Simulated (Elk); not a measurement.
**ScBi3: what the settings do to the optical spectrum**

Settings are changed, step by step, from a base run on ScBi3.

Calculated with Elk 11.2.3 (patched build); DFT, PBEsol, all-electron APW+lo, Dirac cores, scalar-relativistic bands, independent-particle optical response without local fields.

Most raw output is cut from this account.

**1. The structure**

Symmetry: I4/mmm, No. 139, tetragonal system. The conventional cell has a = 4.630 Å, b = 4.630 Å, c = 10.821 Å, α = 90.00°, β = 90.00°, γ = 90.00°. Nearest to Bi lie 4 Sc at 3.27 Å and 8 Bi at 3.56 Å. Bi has 8 Bi at 3.27 to 3.56 Å and 4 Sc at 3.56 Å nearest. Nearest to Sc lie 12 Bi at 3.27 to 3.56 Å. Farther neighbours are not listed.

**2. Ground state**

First the ground state: is it a metal or has it a gap?

This step: DFT, PBEsol, all-electron APW+lo, Dirac cores, scalar-relativistic bands, ground state (Elk 11.2.3 (patched build)).

The input, elk.in:

```
tasks
  0
  120

xctype
  22

nempty
  14

lorbcnd
  .true.

rgkmax
  7.0

swidth
  0.0018375

maxscl
  100

epsengy
  1e-05

sppath
  './'

avec
  -4.374889833312 4.374889833312 10.224669332920
  4.374889833312 -4.374889833312 10.224669332920
  4.374889833312 4.374889833312 -10.224669332920

atoms
  2
  'Bi.in'
  3
  0.500000000000 0.500000000000 0.000000000000   0.000 0.000 0.000
  0.250000000000 0.750000000000 0.500000000000   0.000 0.000 0.000
  0.750000000000 0.250000000000 0.500000000000   0.000 0.000 0.000
  'Sc.in'
  1
  0.000000000000 0.000000000000 0.000000000000   0.000 0.000 0.000

ngridk
  8 8 8

vkloff
  0.2500 0.5000 0.6250
```

On the command line:

```sh
OMP_NUM_THREADS=2 elk
```

The job ended after 4.1 min (2 threads of Intel Xeon 6975P-C (Granite Rapids), shared host; peak memory 0.44 GiB).

This step gave:

- total energy: -65491 Ha
- Fermi energy: 6.859 eV
- DOS at the Fermi level: 2.758 states/eV/cell

There are states at the Fermi level within the smearing, so the occupations stay smeared and the carriers get a Drude term.

**3. Independent particles**

The spectrum is a sum over vertical transitions between filled and empty bands at the fixed density, so many empty bands are needed.

This step: DFT, PBEsol, all-electron APW+lo, Dirac cores, scalar-relativistic bands, independent-particle optical response without local fields (Elk 11.2.3 (patched build)).

elk.in, as its differences from that of step 2:

```diff
@@ -1,4 +1,10 @@
 tasks
-  0
-  120
+  121
+
+optcomp
+  1 1
+  3 3
+
+intraband
+  .true.
 
@@ -17,9 +23,7 @@
 swidth
-  0.0018375
+  0.0110248
 
-maxscl
-  100
-
-epsengy
-  1e-05
+wplot
+  400 100 0
+  0.0 0.91873
```

On the command line:

```sh
OMP_NUM_THREADS=2 elk
```

Elapsed: 11 s, on 2 threads; peak memory 0.07 GiB.

This step gave:

```
centre of weight of the strongest loss peak in the window : 14.78 eV
Drude plasma energy, first axis                           : 6.046 eV
```

Sum at mesh points, not converged in k. Im ε against photon energy; read off at these points:

| photon energy (eV) | E ∥ x | E ∥ z |
| --- | --- | --- |
| 0.5 | 113 | 92.9 |
| 1.0 | 50.3 | 41.7 |
| 1.5 | 33.4 | 27.9 |
| 2.0 | 24.6 | 23.6 |
| 2.5 | 19.4 | 21.1 |
| 3.0 | 15.5 | 19.3 |
| 3.5 | 12.7 | 16.4 |
| 4.0 | 9.25 | 11.3 |
| 4.5 | 6.77 | 8.12 |
| 5.0 | 5.10 | 5.55 |
| 5.5 | 4.17 | 4.09 |
| 6.0 | 3.17 | 2.74 |
| 6.5 | 2.47 | 1.93 |
| 7.0 | 1.93 | 1.64 |
| 7.5 | 1.59 | 1.45 |
| 8.0 | 1.36 | 1.31 |
| 8.5 | 1.13 | 1.12 |
| 9.0 | 0.954 | 1.02 |
| 9.5 | 0.874 | 1.00 |
| 10.0 | 0.802 | 1.04 |
| 10.5 | 0.733 | 1.05 |
| 11.0 | 0.660 | 1.01 |
| 11.5 | 0.642 | 0.973 |
| 12.0 | 0.634 | 0.854 |
| 12.5 | 0.617 | 0.764 |
| 13.0 | 0.555 | 0.700 |
| 13.5 | 0.467 | 0.617 |
| 14.0 | 0.422 | 0.494 |
| 14.5 | 0.376 | 0.417 |
| 15.0 | 0.342 | 0.361 |
| 15.5 | 0.333 | 0.334 |
| 16.0 | 0.325 | 0.283 |
| 16.5 | 0.274 | 0.229 |
| 17.0 | 0.205 | 0.193 |
| 17.5 | 0.179 | 0.184 |
| 18.0 | 0.165 | 0.179 |
| 18.5 | 0.157 | 0.167 |
| 19.0 | 0.147 | 0.145 |
| 19.5 | 0.143 | 0.131 |
| 20.0 | 0.131 | 0.121 |
| 20.5 | 0.118 | 0.112 |
| 21.0 | 0.116 | 0.109 |
| 21.5 | 0.118 | 0.113 |
| 22.0 | 0.130 | 0.128 |
| 22.5 | 0.186 | 0.193 |
| 23.0 | 0.267 | 0.294 |
| 23.5 | 0.266 | 0.302 |
| 24.0 | 0.277 | 0.313 |
| 24.5 | 0.332 | 0.335 |

**4. RPA with local fields**

Local fields let the induced charge screen the field inside the cell, which as a rule lowers ε, most along directions where the density is uneven.

This step: DFT, PBEsol, all-electron APW+lo, Dirac cores, scalar-relativistic bands, RPA, optical limit (Elk 11.2.3 (patched build)).

elk.in, as its differences from that of step 3:

```diff
@@ -1,3 +1,9 @@
 tasks
-  121
+  320
+
+fxctype
+  1
+
+gmaxrf
+  1.5
```

On the command line:

```sh
OMP_NUM_THREADS=2 elk
```

It took 11 min on 2 threads; peak memory 0.14 GiB.

The run was cut off at its time limit.

**5. Loss at larger momentum**

At finite momentum transfer the loss function −Im 1/ε shows plasmons and single-particle transitions.

This step: DFT, PBEsol, all-electron APW+lo, Dirac cores, scalar-relativistic bands, RPA, finite momentum transfer (Elk 11.2.3 (patched build)).

elk.in, as its differences from that of step 4:

```diff
@@ -9,8 +9,4 @@
 
-optcomp
-  1 1
-  3 3
-
-intraband
-  .true.
+vecql
+  1.000000000000 0.000000000000 0.000000000000
 
@@ -33,3 +29,3 @@
   400 100 0
-  0.0 0.91873
+  0.0 1.46997
```

On the command line:

```sh
OMP_NUM_THREADS=2 elk
```

Run time: 11 min. Hardware: 2 threads; peak memory 0.15 GiB.

The run was cut off at its time limit.

**6. Broadening, 0.05 eV**

In Elk the same width broadens the lines, damps the carriers and smears the Fermi surface, so the Drude weight can move with it.

This step: DFT, PBEsol, all-electron APW+lo, Dirac cores, scalar-relativistic bands, independent-particle optical response without local fields (Elk 11.2.3 (patched build)).

elk.in, as its differences from that of step 5:

```diff
@@ -1,12 +1,10 @@
 tasks
-  320
+  121
 
-fxctype
-  1
+optcomp
+  1 1
+  3 3
 
-gmaxrf
-  1.5
-
-vecql
-  1.000000000000 0.000000000000 0.000000000000
+intraband
+  .true.
 
@@ -25,3 +23,3 @@
 swidth
-  0.0110248
+  0.0018375
 
@@ -29,3 +27,3 @@
   400 100 0
-  0.0 1.46997
+  0.0 0.91873
```

On the command line:

```sh
OMP_NUM_THREADS=2 elk
```

It took 12 s on 2 threads; peak memory 0.07 GiB.

Numbers from this step:

* centre of weight of the strongest loss peak in the window: 14.82 eV
* Drude plasma energy, first axis: 5.856 eV

The runs together, line E ∥ x. The Im ε, E ∥ x by photon energy; read off at these points:

```
photon energy (eV)  base run  broadening, 0.05 eV
                 1      50.3                 54.8
                 2      24.6                 23.6
                 3      15.5                 15.1
                 4      9.25                 8.61
                 5      5.10                 4.26
                 6      3.17                 2.60
                 7      1.93                 1.62
                 8      1.36                 1.25
                 9     0.954                0.728
                10     0.802                0.691
                11     0.660                0.576
                12     0.634                0.570
                13     0.555                0.519
                14     0.422                0.409
                15     0.342                0.317
                16     0.325                0.331
                17     0.205                0.153
                18     0.165                0.138
                19     0.147                0.114
                20     0.131                0.104
                21     0.116               0.0869
                22     0.130               0.0877
                23     0.267                0.310
                24     0.277                0.258
```

The Drude plasma energy along the first axis goes from 6.05 to 5.86 eV and the centre of weight of the strongest loss peak stays at 14.8 eV, at about the same cost with the bands' step included (this step alone took 12 s, against 11 s).

**7. Ground state for the next step**

The next step needs wave functions with its own mesh, basis or number of states, so the ground state is restarted with them.

This step: DFT, PBEsol, all-electron APW+lo, Dirac cores, scalar-relativistic bands, ground state (Elk 11.2.3 (patched build)).

elk.in, as its differences from that of step 6:

```diff
@@ -1,10 +1,4 @@
 tasks
-  121
-
-optcomp
-  1 1
-  3 3
-
-intraband
-  .true.
+  1
+  120
 
@@ -25,5 +19,7 @@
 
-wplot
-  400 100 0
-  0.0 0.91873
+maxscl
+  100
+
+epsengy
+  1e-05
 
@@ -49,3 +45,3 @@
 ngridk
-  8 8 8
+  5 5 5
```

On the command line:

```sh
OMP_NUM_THREADS=2 elk
```

The job ended after 52 s (2 threads; peak memory 0.21 GiB; 100 s of CPU time).

This step gave:

* Fermi energy: 6.803 eV
* DOS at the Fermi level: 3.103 states/eV/cell

**8. Coarser mesh, 5×5×5**

A change of the response mesh tests the sum over the zone.

This step: DFT, PBEsol, all-electron APW+lo, Dirac cores, scalar-relativistic bands, independent-particle optical response without local fields (Elk 11.2.3 (patched build)).

elk.in, as its differences from that of step 7:

```diff
@@ -1,4 +1,10 @@
 tasks
-  1
-  120
+  121
+
+optcomp
+  1 1
+  3 3
+
+intraband
+  .true.
 
@@ -17,9 +23,7 @@
 swidth
-  0.0018375
+  0.0110248
 
-maxscl
-  100
-
-epsengy
-  1e-05
+wplot
+  400 100 0
+  0.0 0.91873
```

On the command line:

```sh
OMP_NUM_THREADS=2 elk
```

Wall time 3.7 s (2 threads); peak memory 0.06 GiB; 7.6 s of CPU time.

Numbers from this step:

```
centre of weight of the strongest loss peak in the window : 14.72 eV
Drude plasma energy, first axis                           : 5.898 eV
```

The sum runs over mesh points 0.38 Å⁻¹ apart with no interpolation, so peaks are partly noise of the mesh, and the Drude plasma energy, a sum over the Fermi surface, isn't converged.

The runs together, line E ∥ x. Im ε, E ∥ x against photon energy; read off at these points:

```csv
photon energy (eV),base run,"coarser mesh, 5×5×5"
1,50.3,58.7
2,24.6,23.5
3,15.5,15.6
4,9.25,9.01
5,5.10,5.18
6,3.17,3.20
7,1.93,1.92
8,1.36,1.37
9,0.954,0.941
10,0.802,0.776
11,0.660,0.631
12,0.634,0.654
13,0.555,0.586
14,0.422,0.419
15,0.342,0.359
16,0.325,0.283
17,0.205,0.204
18,0.165,0.179
19,0.147,0.151
20,0.131,0.128
21,0.116,0.116
22,0.130,0.125
23,0.267,0.257
24,0.277,0.283
```

The Drude plasma energy along the first axis goes from 6.05 to 5.90 eV and the centre of weight of the strongest loss peak goes from 14.8 to 14.7 eV, in 22 % of the base run's time with the bands' step included (this step alone took 3.7 s, against 11 s). Some of the saving comes from restarting its ground state from the converged density.

**9. Cost and result**

Missteps, static runs and runs along another axis are left out of this table.

Times include the step that made the bands; memory is that of the last step alone.

Times are for 2 threads of Intel Xeon 6975P-C (Granite Rapids), shared host. Results by setting:

```
no.                    run  Drude plasma energy, first axis (eV)  centre of weight of the strongest loss peak in the window (eV)     time  memory (GiB)
  1  independent particles                                 6.046                                                           14.78  4.3 min          0.07
  2    broadening, 0.05 eV                                 5.856                                                           14.82  4.3 min          0.07
  3    coarser mesh, 5×5×5                                 5.898                                                           14.72     56 s          0.06
```

**10. Results**

```json
{"Drude plasma energy, first axis": "6.05 eV", "centre of weight of the strongest loss peak in the window, first axis": "14.8 eV"}
```

The Drude plasma energy along the first axis moves most in “broadening, 0.05 eV” (-3 %) and “coarser mesh, 5×5×5” (-2 %). Along x the bare Drude plasma energy is 6.0 eV; Re ε first rises through zero at 14.08 eV, higher, since interband strength adds to the carriers'. Across the runs of step 9 the Drude plasma energy, first axis runs from 5.86 eV (broadening, 0.05 eV) to 6.05 eV (independent particles), while the wall time spans a factor of 4.6. The carriers' damping of 0.3 eV is typed, not computed; at 0.8 eV the carriers give 31 % of Im ε along the first axis; the rest comes from the sum over bands, which at low energy also holds close bands and the noise of the mesh. Spin-orbit coupling is left out although heavy atoms are present. In the base run the sum runs over mesh points 0.24 Å⁻¹ apart with no interpolation, so peaks are partly noise of the mesh, and the Drude plasma energy, a sum over the Fermi surface, isn't converged. Besides steps told in other documents, this task had 2 steps that ran out of time; those not told in a step above aren't shown.

[Machine, clock and banner lines and Python warnings are left out of the logs.]

[Logs are printed without paths, hosts, clocks, repeated set-up lines and the standing remarks that a program may print on its own settings, such as how far it seeks lower states.]

[Hosts, paths, dates, database ids (printed as entryN), source tags and the programs' standing remarks are cut or masked in the printed files.]
